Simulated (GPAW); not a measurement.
## How MgTe absorbs and reflects light

Wanted: where MgTe starts to absorb, how strongly, and its refractive index.

Method: DFT, PBE, plane-wave PAW (GPAW data sets), scalar-relativistic, RPA, optical limit, in GPAW 26.7.0.

### Step 1. Set-up

The structure is cubic, space group F-43m (No. 216). Conventional cell: a = 6.464 Å, b = 6.464 Å, c = 6.464 Å, α = 90.00°, β = 90.00°, γ = 90.00°. Nearest to Te lie 4 Mg at 2.80 Å. Nearest to Mg lie 4 Te at 2.80 Å. Farther neighbours and most contacts between anions are not listed.

### Step 2. Ground state

The self-consistent density comes first; it also tells whether there is a gap, which decides the occupations and the need for a Drude term.

This step: DFT, PBE, plane-wave PAW (GPAW data sets), scalar-relativistic, ground state (GPAW 26.7.0).

Contents of gs.py:

```python
from ase import Atoms
from ase.dft.bandgap import bandgap
from gpaw import GPAW, PW, FermiDirac

atoms = Atoms(['Te', 'Mg'],
              cell=[[0.000000000000, 3.231998823900, 3.231998823900],
                    [3.231998823900, 0.000000000000, 3.231998823900],
                    [3.231998823900, 3.231998823900, 0.000000000000]],
              scaled_positions=[[0.250000000000, 0.250000000000, 0.250000000000],
                                [0.000000000000, 0.000000000000, 0.000000000000]],
              pbc=[True, True, True])
atoms.calc = GPAW(mode=PW(500), xc='PBE', kpts={'size': (6, 6, 6), 'gamma': True},
                  occupations=FermiDirac(0.05), maxiter=150, txt='gs.txt')
print('energy (eV)', atoms.get_potential_energy())
print('Fermi level (eV)', atoms.calc.get_fermi_level())
print('valence electrons', atoms.calc.get_number_of_electrons())
print('gap (eV)', bandgap(atoms.calc, output=None)[0])
print('direct gap (eV)', bandgap(atoms.calc, direct=True, output=None)[0])
atoms.calc.write('gs.gpw')
```

The run is started by

```
> OMP_NUM_THREADS=1 python gs.py
```

Numbers of over 12 decimals in the logs are rounded to 6 here.

What it wrote:

```text
__  _  _
 | _ |_)|_||  |
 |__||  | ||/\| - 26.7.0

Versions:
  Python: 3.12.14
  ASE:    3.29.0
  Numpy:  2.5.5
  Scipy:  1.18.1
  Libxc:  7.0.0

Input parameters:
  mode=PW(ecut=500.0),
  kpts=MonkhorstPack(size=(6, 6, 6), gamma=True),
  maxiter=150,
  occupations=Occupations(name='fermi-dirac', width=0.05, fixmagmom=False),
  xc=XC(name='PBE')

Diagonalizing LCAO Hamiltonian
Converting LCAO to pw mode

            Te

       Mg

Atoms  # Å, Bohr magnetons
|   | symbol |        x |        y |        z |    initial magnetic moments |
| 0 |     Te | 1.615999 | 1.615999 | 1.615999 | ( 0.0000,  0.0000,  0.0000) |
| 1 |     Mg | 0.000000 | 0.000000 | 0.000000 | ( 0.0000,  0.0000,  0.0000) |

Unit cell  # Å
| periodic |        x |        y |        z |  lengths |    angles |
|      yes | 0.000000 | 3.231999 | 3.231999 | 4.570737 | 60.000000 |
|      yes | 3.231999 | 0.000000 | 3.231999 | 4.570737 | 60.000000 |
|      yes | 3.231999 | 3.231999 | 0.000000 | 4.570737 | 60.000000 |

Number of symmetries: 24
Symmetry operations  # r_c * U_cc + t_c -> r_c
|    | kind |            matrix            |
|  0 |  E   |  1, 0, 0,  0, 1, 0,  0, 0, 1 |
|  1 |  σ   |  1, 0, 0,  0, 0, 1,  0, 1, 0 |
|  2 |  σ   |  1, 0,-1,  0, 1,-1,  0, 0,-1 |
|  3 |  C3  |  1, 0,-1,  0, 0,-1,  0, 1,-1 |
|  4 |  C3  |  1,-1, 0,  0,-1, 1,  0,-1, 0 |
|  5 |  σ   |  1,-1, 0,  0,-1, 0,  0,-1, 1 |
|  6 |  σ   |  0, 1, 0,  1, 0, 0,  0, 0, 1 |
|  7 |  C3  |  0, 1, 0,  0, 0, 1,  1, 0, 0 |
|  8 |  C2  |  0, 1,-1,  1, 0,-1,  0, 0,-1 |
|  9 |  S4  |  0, 1,-1,  0, 0,-1,  1, 0,-1 |
| 10 |  C3  |  0, 0, 1,  1, 0, 0,  0, 1, 0 |
| 11 |  σ   |  0, 0, 1,  0, 1, 0,  1, 0, 0 |
| 12 |  S4  |  0, 0,-1,  1, 0,-1,  0, 1,-1 |
| 13 |  C3  |  0, 0,-1,  0, 1,-1,  1, 0,-1 |
| 14 |  S4  |  0,-1, 1,  1,-1, 0,  0,-1, 0 |
| 15 |  C2  |  0,-1, 1,  0,-1, 0,  1,-1, 0 |
| 16 |  C3  |  0,-1, 0,  1,-1, 0,  0,-1, 1 |
| 17 |  S4  |  0,-1, 0,  0,-1, 1,  1,-1, 0 |
| 18 |  S4  | -1, 1, 0, -1, 0, 1, -1, 0, 0 |
| 19 |  C3  | -1, 1, 0, -1, 0, 0, -1, 0, 1 |
| 20 |  C3  | -1, 0, 1, -1, 1, 0, -1, 0, 0 |
| 21 |  S4  | -1, 0, 1, -1, 0, 0, -1, 1, 0 |
| 22 |  σ   | -1, 0, 0, -1, 1, 0, -1, 0, 1 |
| 23 |  C2  | -1, 0, 0, -1, 0, 1, -1, 1, 0 |

BZ-sampling:
  Number of BZ points: 216
  Number of IBZ points: 16

  Monkhorst-Pack size: [6, 6, 6]
  Monkhorst-Pack shift: [0.083333, 0.083333, 0.083333]

K-points  # in reciprocal-cell coordinates
|     |                                coordinates |     weight |
|   0 | (  0.00000000,   0.00000000,   0.00000000) | 0.00462963 |
|   1 | (  0.16666667,   0.16666667,   0.00000000) | 0.02777778 |
|   2 | (  0.16666667,   0.16666667,   0.16666667) | 0.03703704 |
|   3 | (  0.33333333,   0.16666667,   0.16666667) | 0.05555556 |
|   4 | (  0.33333333,   0.33333333,  -0.33333333) | 0.05555556 |
|   5 | (  0.33333333,   0.33333333,   0.00000000) | 0.02777778 |
|   6 | (  0.33333333,   0.33333333,   0.16666667) | 0.11111111 |
|   7 | (  0.33333333,   0.33333333,   0.33333333) | 0.03703704 |
|   8 | (  0.50000000,   0.33333333,  -0.33333333) | 0.11111111 |
|   9 | (  0.50000000,   0.33333333,  -0.16666667) | 0.05555556 |
| ... |                                            |            |
|  15 | (  0.50000000,   0.50000000,   0.50000000) | 0.01851852 |

Plane wave coefficients: 1736
Cutoff: 500.0 eV

Spin-components: 1 (collinear spins)
Bands:           12
Projectors:      10
Spin-degeneracy: 2
Datatype:        complex128

Parallelization:
  kpt:    1
  domain: 1
  band:   1

Density:
  Valence electrons: 16.0
  Components: 1
  Grid points: [24 24 24]
  Charge: 0.0  # |e|

Potential:
  Grid points: [24 24 24]

species:
  Te:
    name:    Tellurium
    id:
    Z:       52.0
    valence: 6
    core:    46
    charge:  0.0  # [|e|]
    compensation charges:
      type: gauss
      rc: 0.36  # [Å]
      lmax: 2
    cutoffs:
      filter: 2.09  # [Å]
      core: 3.17  # [Å]
    projectors
    | kind |    occ | energy [eV] | rcut [Å] |
    |   5s |  2.000 |     -15.089 |    1.180 |
    |   5p |  4.000 |      -5.955 |    1.196 |
    |    s |        |      12.123 |    1.180 |
    |    p |        |      21.256 |    1.196 |
    |    d |        |       0.000 |    1.238 |

    Using partial waves for Te as LCAO basis

  Mg:
    name:    Magnesium
    id:
    Z:       12.0
    valence: 10
    core:    2
    charge:  0.0  # [|e|]
    compensation charges:
      type: gauss
      rc: 0.33  # [Å]
      lmax: 2
    cutoffs:
      filter: 1.86  # [Å]
      core: 0.54  # [Å]
    projectors
    | kind |    occ | energy [eV] | rcut [Å] |
    |   2s |  2.000 |     -79.840 |    1.090 |
    |   3s |  2.000 |      -4.705 |    1.090 |
    |   2p |  6.000 |     -46.613 |    1.085 |
    |   3p |  0.000 |      -1.330 |    1.085 |
    |    d |        |       0.000 |    1.037 |

    Using partial waves for Mg as LCAO basis

Reference energy: -190240.328323  # eV

eigensolver:
  PPCG
  Converge bands: occupied
  niter=2

density mixing:
  MSR1-Mixer
  Pratt-step length: 0.05
  Maximum mixing coefficient: 0.75
  Old densities: 10
  SVD Regularization: 0.005
  Good broyden scale: 1.0
  Trust region scale: 1.0
  Backstep threshold: 4.0
  History deletion threshold: 6.0
  Fourier metric: weight=20.0, sigma=0.015

occupation numbers:
  Fermi-Dirac:
    width: 0.0500  # eV

poisson solver:
  ecut: 4000.0  # eV

xc functional:
  name: PBE with 2 nearest neighbor stencil

convergence criteria:
- Maximum [total energy] change in last 3 cyles: 0.0005 eV / valence electron
- Maximum integral of absolute [dens]ity change: 0.0001 electrons / valence electron
- Maximum integral of absolute [eigenst]ate change: 4e-08 eV^2 / valence electron
maximum number of iterations: 150

SCF iterations
|iter     |      energy | eigst |  dens |
|iter:   1||   -6.698229 | +0.15 |       |
|iter:   2||   -6.673338 | -1.85 | -1.18 |
|iter:   3||   -6.566120 | -1.50 | -1.21 |
|iter:   4||   -6.572362 | -2.88 | -1.78 |
|iter:   5||   -6.573501c| -3.42 | -2.27 |
|iter:   6||   -6.573530c| -4.83 | -3.18 |
|iter:   7||   -6.573533c| -5.64 | -3.71 |
|iter:   8||   -6.573533c| -6.66 | -4.69c|
|iter:   9||   -6.573533c| -7.58c| -5.03c|

Converged in 9 steps
SCF loop duration: 8.785 s (0.976 s/step)
Energy contributions relative to reference atoms: (reference = -190240.328323)

Energy contributions:
  Kinetic:          10.771210
  Coulomb:         -10.029159
  Zero:              0.180667
  External:          0.000000
  Xc:               -7.496252
  Entropy:          -0.000000
  Spinorbit:         0.000000
  ----------------------------
  Free energy:      -6.573533
  Extrapolated:     -6.573533

dipole moment: (-13.662846, -13.662846, -13.662846)  # |e|*Ang

Fermi level: 3.045
Eigenvalues  # (at kpt = [0.000, 0.000, 0.000])
| band index |      eig [eV] | occ [0-2] |
|          0 |       -73.129 |     2.000 |
|          1 |       -39.906 |     2.000 |
|          2 |       -39.906 |     2.000 |
|          3 |       -39.906 |     2.000 |
|          4 |        -8.088 |     2.000 |
|          5 |         2.066 |     2.000 |
|          6 |         2.066 |     2.000 |
|          7 |         2.066 |     2.000 |
|          8 |         4.498 |     0.000 |
|          9 |         7.540 |     0.000 |
|         10 |         7.540 |     0.000 |
|         11 |         7.540 |     0.000 |

Gap: 2.432 eV
Transition (v -> c):
  (s=0, k=0, n=7, [0.00, 0.00, 0.00]) -> (s=0, k=0, n=8, [0.00, 0.00, 0.00])
No difference between direct/indirect transitions

--- standard output ---
energy (eV) -6.573533
Fermi level (eV) 3.045034
valence electrons 16.0
gap (eV) 2.431784
direct gap (eV) 2.431784
```

Wall time 11 s (1 thread of Arm Neoverse N1, shared host); peak memory 0.14 GiB.

Numbers from this step:

```
energy                 : -6.574 eV
Fermi energy           : 3.045 eV
gap on the k-mesh      : 2.432 eV
direct gap on the mesh : 2.432 eV
electrons              : 16
```

There is a gap, 2.43 eV on this mesh (points off the mesh can give less), so no carriers' term is needed.

### Step 3. Bands for the response

The response needs many more empty bands than the density does.

This step: DFT, PBE, plane-wave PAW (GPAW data sets), scalar-relativistic, bands at fixed density (GPAW 26.7.0).

Contents of nscf.py:

```python
from ase.dft.bandgap import bandgap
from gpaw import GPAW, FermiDirac

calc = GPAW('gs.gpw').fixed_density(kpts={'size': (9, 9, 9), 'gamma': True}, nbands=46, convergence={'bands': 40},
                                    occupations=FermiDirac(0.001), txt='nscf.txt')
print('gap (eV)', bandgap(calc, output=None)[0])
print('direct gap (eV)', bandgap(calc, direct=True, output=None)[0])
print('top band over the Fermi level (eV)', min(calc.get_eigenvalues(kpt=k)[39] for k in range(len(calc.get_ibz_k_points()))) - calc.get_fermi_level())
calc.write('full.gpw', mode='all')
```

The run is started by

```
> OMP_NUM_THREADS=1 python nscf.py
```

What it wrote:

```text
Diagonalizing LCAO Hamiltonian
Converting LCAO to pw mode
convergence criteria:
- Maximum integral of absolute [eigenst]ate change: 4e-08 eV^2 / valence electron
maximum number of iterations: 150

SCF iterations
|iter     |      energy | eigst |  dens |
|iter:   1||             | +3.78 |       |
|iter:   2||             | +2.46 |       |
|iter:   3||             | +1.62 |       |
|iter:   4||             | +0.82 |       |
|iter:   5||             | +0.07 |       |
|iter:   6||             | -0.72 |       |
|iter:   7||             | -1.52 |       |
|iter:   8||             | -2.34 |       |
|iter:   9||             | -3.17 |       |
|iter:  10||             | -3.94 |       |
|iter:  11||             | -4.66 |       |
|iter:  12||             | -5.30 |       |
|iter:  13||             | -5.88 |       |
|iter:  14||             | -6.37 |       |
|iter:  15||             | -6.80 |       |
|iter:  16||             | -7.26 |       |
|iter:  17||             | -7.75c|       |
SCF steps: 17
  __  _  _
 | _ |_)|_||  |
 |__||  | ||/\| - 26.7.0

Versions:
  Python: 3.12.14
  ASE:    3.29.0
  Numpy:  2.5.5
  Scipy:  1.18.1
  Libxc:  7.0.0

Input parameters:
  mode=PW(ecut=500.0),
  convergence={'bands': 40},
  gpts=array([24, 24, 24]),
  kpts=MonkhorstPack(size=(9, 9, 9), gamma=True),
  maxiter=150,
  nbands=46,
  occupations=Occupations(name='fermi-dirac', width=0.001, fixmagmom=False),
  parallel={},
  xc=XC(name='PBE')

--- standard output ---
gap (eV) 2.431784
direct gap (eV) 2.431784
top band over the Fermi level (eV) 28.519995
```

Run time: 2 min. Hardware: 1 thread; peak memory 0.2 GiB.

### Step 4. Dielectric function, RPA

Local fields let the induced charge screen the field inside the cell, which as a rule lowers ε, most along directions where the density is uneven.

This step: DFT, PBE, plane-wave PAW (GPAW data sets), scalar-relativistic, RPA, optical limit (GPAW 26.7.0).

Contents of df.py:

```python
from gpaw.response.df import DielectricFunction

df = DielectricFunction('full.gpw', frequencies={'type': 'nonlinear', 'domega0': 0.03, 'omega2': 8},
                        ecut=50,
                        eta=0.15,
                        nbands=40,
                        txt='df.txt')
for direction in ['x', 'z']:
    df.get_dielectric_function(xc='RPA', direction=direction, filename=f'df_{direction}.csv')
```

The run is started by

```
> OMP_NUM_THREADS=1 python df.py
```

What it wrote:

```text
Using integrator: PointIntegrator
NonLinearFrequencyDescriptor(from 0.000 to 107.836 eV, 547 points)
Nonperiodic BCs:  [False False False]
Using integrator: PointIntegrator
NonLinearFrequencyDescriptor(from 0.000 to 107.836 eV, 547 points)
Nonperiodic BCs:  [False False False]

Calculating chi0 body with:
    Ground state adapter containing:
    Number of spins: 1
    Number of kpoints: 729
    Number of irreducible kpoints: 35
    Number of completely occupied states: 8
    Number of partially occupied states: 8

    Linear response parametrization:
    q_c: [0.0, 0.0, 0.0]
    Number of frequency points: 547
    Planewave cutoff: 50.0
    Number of bands: 40
    Number of planewaves: 59
    Broadening (eta): 0.15

Integrating chi0 body.

Symmetries of q_c:
    Direct symmetries (Uq -> q): 24
    Indirect symmetries (TUq -> q): 24
In total 48 allowed symmetries.

35 groups of equivalent kpoints. 95.198903% reduction.

Integral kind: spectral function

Calculating chi0 optical extensions with:
    Ground state adapter containing:
    Number of spins: 1
    Number of kpoints: 729
    Number of irreducible kpoints: 35
    Number of completely occupied states: 8
    Number of partially occupied states: 8

    Linear response parametrization:
    Number of frequency points: 547
    Planewave cutoff: 50.0
    Number of bands: 40
    Number of planewaves: 59
    Broadening (eta): 0.15
Integrating chi0 head and wings.

Symmetries of q_c:
    Direct symmetries (Uq -> q): 24
    Indirect symmetries (TUq -> q): 24
In total 48 allowed symmetries.

35 groups of equivalent kpoints. 95.198903% reduction.

Integral kind: spectral function wings
```

The job ended after 15 s (1 thread; peak memory 0.29 GiB).

Numbers from this step:

```
electronic dielectric constant ε∞, mean over x, y and z (by symmetry where fewer were run) : 4.936
main peak of Im epsilon, first axis                                                        : 4.697 eV
```

Some rows of df_x.csv (energy; Re and Im without local fields; Re and Im with them):

```text
0.000000, 5.939322, 0.000000, 4.936061, 0.000000
0.429336, 5.978572, 0.027858, 4.966030, 0.021278
0.878195, 6.109211, 0.061078, 5.065877, 0.046732
1.347938, 6.366754, 0.107626, 5.263294, 0.082748
1.840057, 6.834809, 0.192473, 5.625216, 0.150466
2.356191, 7.681763, 0.617768, 6.282832, 0.529517
2.898142, 9.126762, 1.286925, 7.355200, 1.057195
3.467895, 11.070420, 3.180984, 8.622719, 2.435474
4.067647, 12.734493, 9.151431, 9.752787, 6.215053
4.699832, 3.715615, 13.610360, 4.060308, 9.984631
5.367152, -0.652576, 8.608203, 0.017097, 6.566995
6.072622, -0.935421, 8.127140, 0.570751, 5.186911
6.819608, -3.567964, 4.765066, -1.274902, 4.809275
7.611886, -2.282168, 3.179005, -1.023534, 3.043787
8.453705, -2.003136, 2.110114, -0.998012, 2.432517
9.349861, -1.347906, 1.174053, -0.894383, 1.427634
10.305790, -0.889515, 0.849360, -0.571157, 1.079736
11.327680, -0.501448, 0.466761, -0.407650, 0.586076
12.422601, -0.097127, 0.442812, 0.026043, 0.436097
13.598673, 0.070641, 0.407968, 0.220261, 0.366658
```

Values under the direct gap are tails of Lorentzian lines. The Im ε, E ∥ x or z by photon energy; read off at these points:

photon energy (eV), Im ε, E ∥ x or z and a bar:
```
     0.00       0.00 
     0.50       0.02 
     1.00       0.05 
     1.50       0.10 
     2.00       0.19 #
     2.50       0.61 ##
     3.00       1.56 #####
     3.50       2.71 ########
     4.00       4.88 ###############
     4.50       8.28 #########################
     4.70       9.98 ##############################
     5.00       8.23 #########################
     5.50       6.06 ##################
     6.00       4.95 ###############
     6.50       4.91 ###############
     7.00       3.87 ############
     7.50       3.13 #########
     8.00       2.61 ########
     8.50       2.35 #######
     9.00       1.88 ######
     9.50       1.43 ####
    10.00       1.15 ###
    10.50       1.08 ###
    11.00       0.75 ##
    11.50       0.47 #
    12.00       0.54 ##
    12.50       0.44 #
    13.00       0.43 #
    13.50       0.37 #
```

Table of Re ε, E ∥ x or z by photon energy:

photon energy (eV), Re ε, E ∥ x or z and a bar from the least value:
```
      0.0       4.94 #################
      0.5       4.98 #################
      1.0       5.11 ##################
      1.5       5.35 ##################
      2.0       5.80 ####################
      2.5       6.27 #####################
      3.0       7.37 ########################
      3.5       8.76 ############################
      4.0       9.62 ##############################
      4.5       6.06 ####################
      5.0       1.38 ########
      5.5       0.42 #####
      6.0       0.65 ######
      6.5      -0.25 ###
      7.0      -1.14 #
      7.5      -1.23 #
      8.0      -1.50 
      8.5      -1.08 #
      9.0      -1.04 #
      9.5      -0.79 ##
     10.0      -0.68 ##
     10.5      -0.61 ##
     11.0      -0.51 ###
     11.5      -0.27 ###
     12.0      -0.06 ####
     12.5       0.07 ####
     13.0       0.11 ####
     13.5       0.19 #####
```

Values under the direct gap are tails of Lorentzian lines. Table of Im ε, E ∥ x or z by photon energy; read off at these points:

| photon energy (eV) | without local fields | with local fields |
| --- | --- | --- |
| 0.00 | 0 | 0 |
| 0.50 | 0.0327 | 0.0250 |
| 1.00 | 0.0716 | 0.0548 |
| 1.50 | 0.128 | 0.0986 |
| 2.00 | 0.244 | 0.193 |
| 2.50 | 0.711 | 0.608 |
| 3.00 | 1.87 | 1.56 |
| 3.50 | 3.55 | 2.71 |
| 4.00 | 7.15 | 4.88 |
| 4.50 | 12.0 | 8.28 |
| 4.65 | 13.8 | 9.82 |
| 4.70 | 13.6 | 9.98 |
| 5.00 | 10.9 | 8.23 |
| 5.50 | 8.34 | 6.06 |
| 6.00 | 7.95 | 4.95 |
| 6.50 | 6.49 | 4.91 |
| 7.00 | 4.02 | 3.87 |
| 7.50 | 3.15 | 3.13 |
| 8.00 | 2.21 | 2.61 |
| 8.50 | 1.99 | 2.35 |
| 9.00 | 1.50 | 1.88 |
| 9.50 | 1.17 | 1.43 |
| 10.00 | 0.930 | 1.15 |
| 10.50 | 0.797 | 1.08 |
| 11.00 | 0.562 | 0.750 |
| 11.50 | 0.415 | 0.469 |
| 12.00 | 0.517 | 0.537 |
| 12.50 | 0.469 | 0.441 |
| 13.00 | 0.430 | 0.431 |
| 13.50 | 0.397 | 0.373 |

The loss function −Im 1/ε at q → 0, E ∥ x or z has structure finer than the step of the table below, so its rows give means over 0.5 eV, whole bins alone (the curve runs from 0 to 14.0 eV). Peaks (eV: height): 12.42: 2.28.

Values under the direct gap are tails of Lorentzian lines. Loss function −Im 1/ε at q → 0, E ∥ x or z against energy loss; means over each step:

| energy loss (eV) | loss function −Im 1/ε at q → 0, E ∥ x or z |
| --- | --- |
| 0.5 | 0.00101 |
| 1.0 | 0.00211 |
| 1.5 | 0.00347 |
| 2.0 | 0.00607 |
| 2.5 | 0.0134 |
| 3.0 | 0.0235 |
| 3.5 | 0.0362 |
| 4.0 | 0.0491 |
| 4.5 | 0.0786 |
| 5.0 | 0.116 |
| 5.5 | 0.160 |
| 6.0 | 0.197 |
| 6.5 | 0.196 |
| 7.0 | 0.228 |
| 7.5 | 0.271 |
| 8.0 | 0.311 |
| 8.5 | 0.372 |
| 9.0 | 0.411 |
| 9.5 | 0.522 |
| 10.0 | 0.640 |
| 10.5 | 0.727 |
| 11.0 | 0.934 |
| 11.5 | 1.55 |
| 12.0 | 1.90 |
| 12.5 | 2.12 |
| 13.0 | 2.10 |
| 13.5 | 2.06 |

The refractive index n and extinction k by photon energy:

| photon energy (eV) | n | k |
| --- | --- | --- |
| 0.0 | 2.22 | 0 |
| 0.5 | 2.23 | 0.00560 |
| 1.0 | 2.26 | 0.0121 |
| 1.5 | 2.31 | 0.0213 |
| 2.0 | 2.41 | 0.0401 |
| 2.5 | 2.51 | 0.121 |
| 3.0 | 2.73 | 0.286 |
| 3.5 | 2.99 | 0.452 |
| 4.0 | 3.19 | 0.764 |
| 4.5 | 2.86 | 1.45 |
| 5.0 | 2.20 | 1.87 |
| 5.5 | 1.80 | 1.68 |
| 6.0 | 1.68 | 1.47 |
| 6.5 | 1.53 | 1.61 |
| 7.0 | 1.20 | 1.61 |
| 7.5 | 1.03 | 1.52 |
| 8.0 | 0.869 | 1.50 |
| 8.5 | 0.868 | 1.35 |
| 9.0 | 0.743 | 1.26 |
| 9.5 | 0.650 | 1.10 |
| 10.0 | 0.574 | 1.01 |
| 10.5 | 0.562 | 0.962 |
| 11.0 | 0.446 | 0.841 |
| 11.5 | 0.368 | 0.638 |
| 12.0 | 0.489 | 0.549 |
| 12.5 | 0.509 | 0.433 |
| 13.0 | 0.525 | 0.411 |
| 13.5 | 0.551 | 0.339 |

Optical constants at common wavelengths, from n + ik = √ε:

| wavelength (nm) | n | k | R (%) | 1/α |
| --- | --- | --- | --- | --- |
| 1064 | 2.27 | 0.015 | 15.2 | 5.7 µm |
| 532 | 2.50 | 0.096 | 18.5 | 440 nm |
| 450 | 2.63 | 0.123 | 20.2 | 292 nm |
| 405 | 2.70 | 0.314 | 21.7 | 103 nm |
| 308 | 3.23 | 0.825 | 30.5 | 30 nm |
| 248 | 2.20 | 1.866 | 35.9 | 11 nm |
| 193 | 1.56 | 1.630 | 32.2 | 9.4 nm |

Below the direct gap, k and the depth come from the tails of the Lorentzian lines, not from transitions.

Rows near the edge hang on the gap, which this functional as a rule makes too small, and phonon-assisted absorption is left out.

### Step 5. What came out

```json
{
 "electronic dielectric constant ε∞, mean over x, y and z (by symmetry where fewer were run) (RPA)": "4.94",
 "main peak of Im epsilon, first axis": "4.70 eV"
}
```

What this shows: At this level (PBE, RPA) MgTe has ε∞ = 4.94 and n = 2.25 at 1550 nm, and Im ε peaks at 4.7 eV. On the mesh the gap is 2.43 eV and the least direct gap 2.43 eV. Local fields change the static value along x from 5.94 to 4.94 (-17 %). Distinct maxima of Im ε, read by a parabola through the highest points, lie at 3.67 eV (4.3), 4.70 eV (10.0) and 6.29 eV (5.3). Excitons and phonon-assisted transitions are missing; PBE gaps are as a rule too small, which pulls the onset down and ε∞ up. Spin-orbit coupling is left out although heavy atoms are present. The sum runs over mesh points, so small or evenly spaced maxima can still be ripples of the mesh.

[Machine, clock and banner lines and Python warnings are left out of the logs.]

[Logs are printed without paths, hosts, clocks, repeated set-up lines and the standing remarks that a program may print on its own settings, such as how far it seeks lower states.]

[Hosts, paths, dates, database ids (printed as entryN), source tags and the programs' standing remarks are cut or masked in the printed files.]
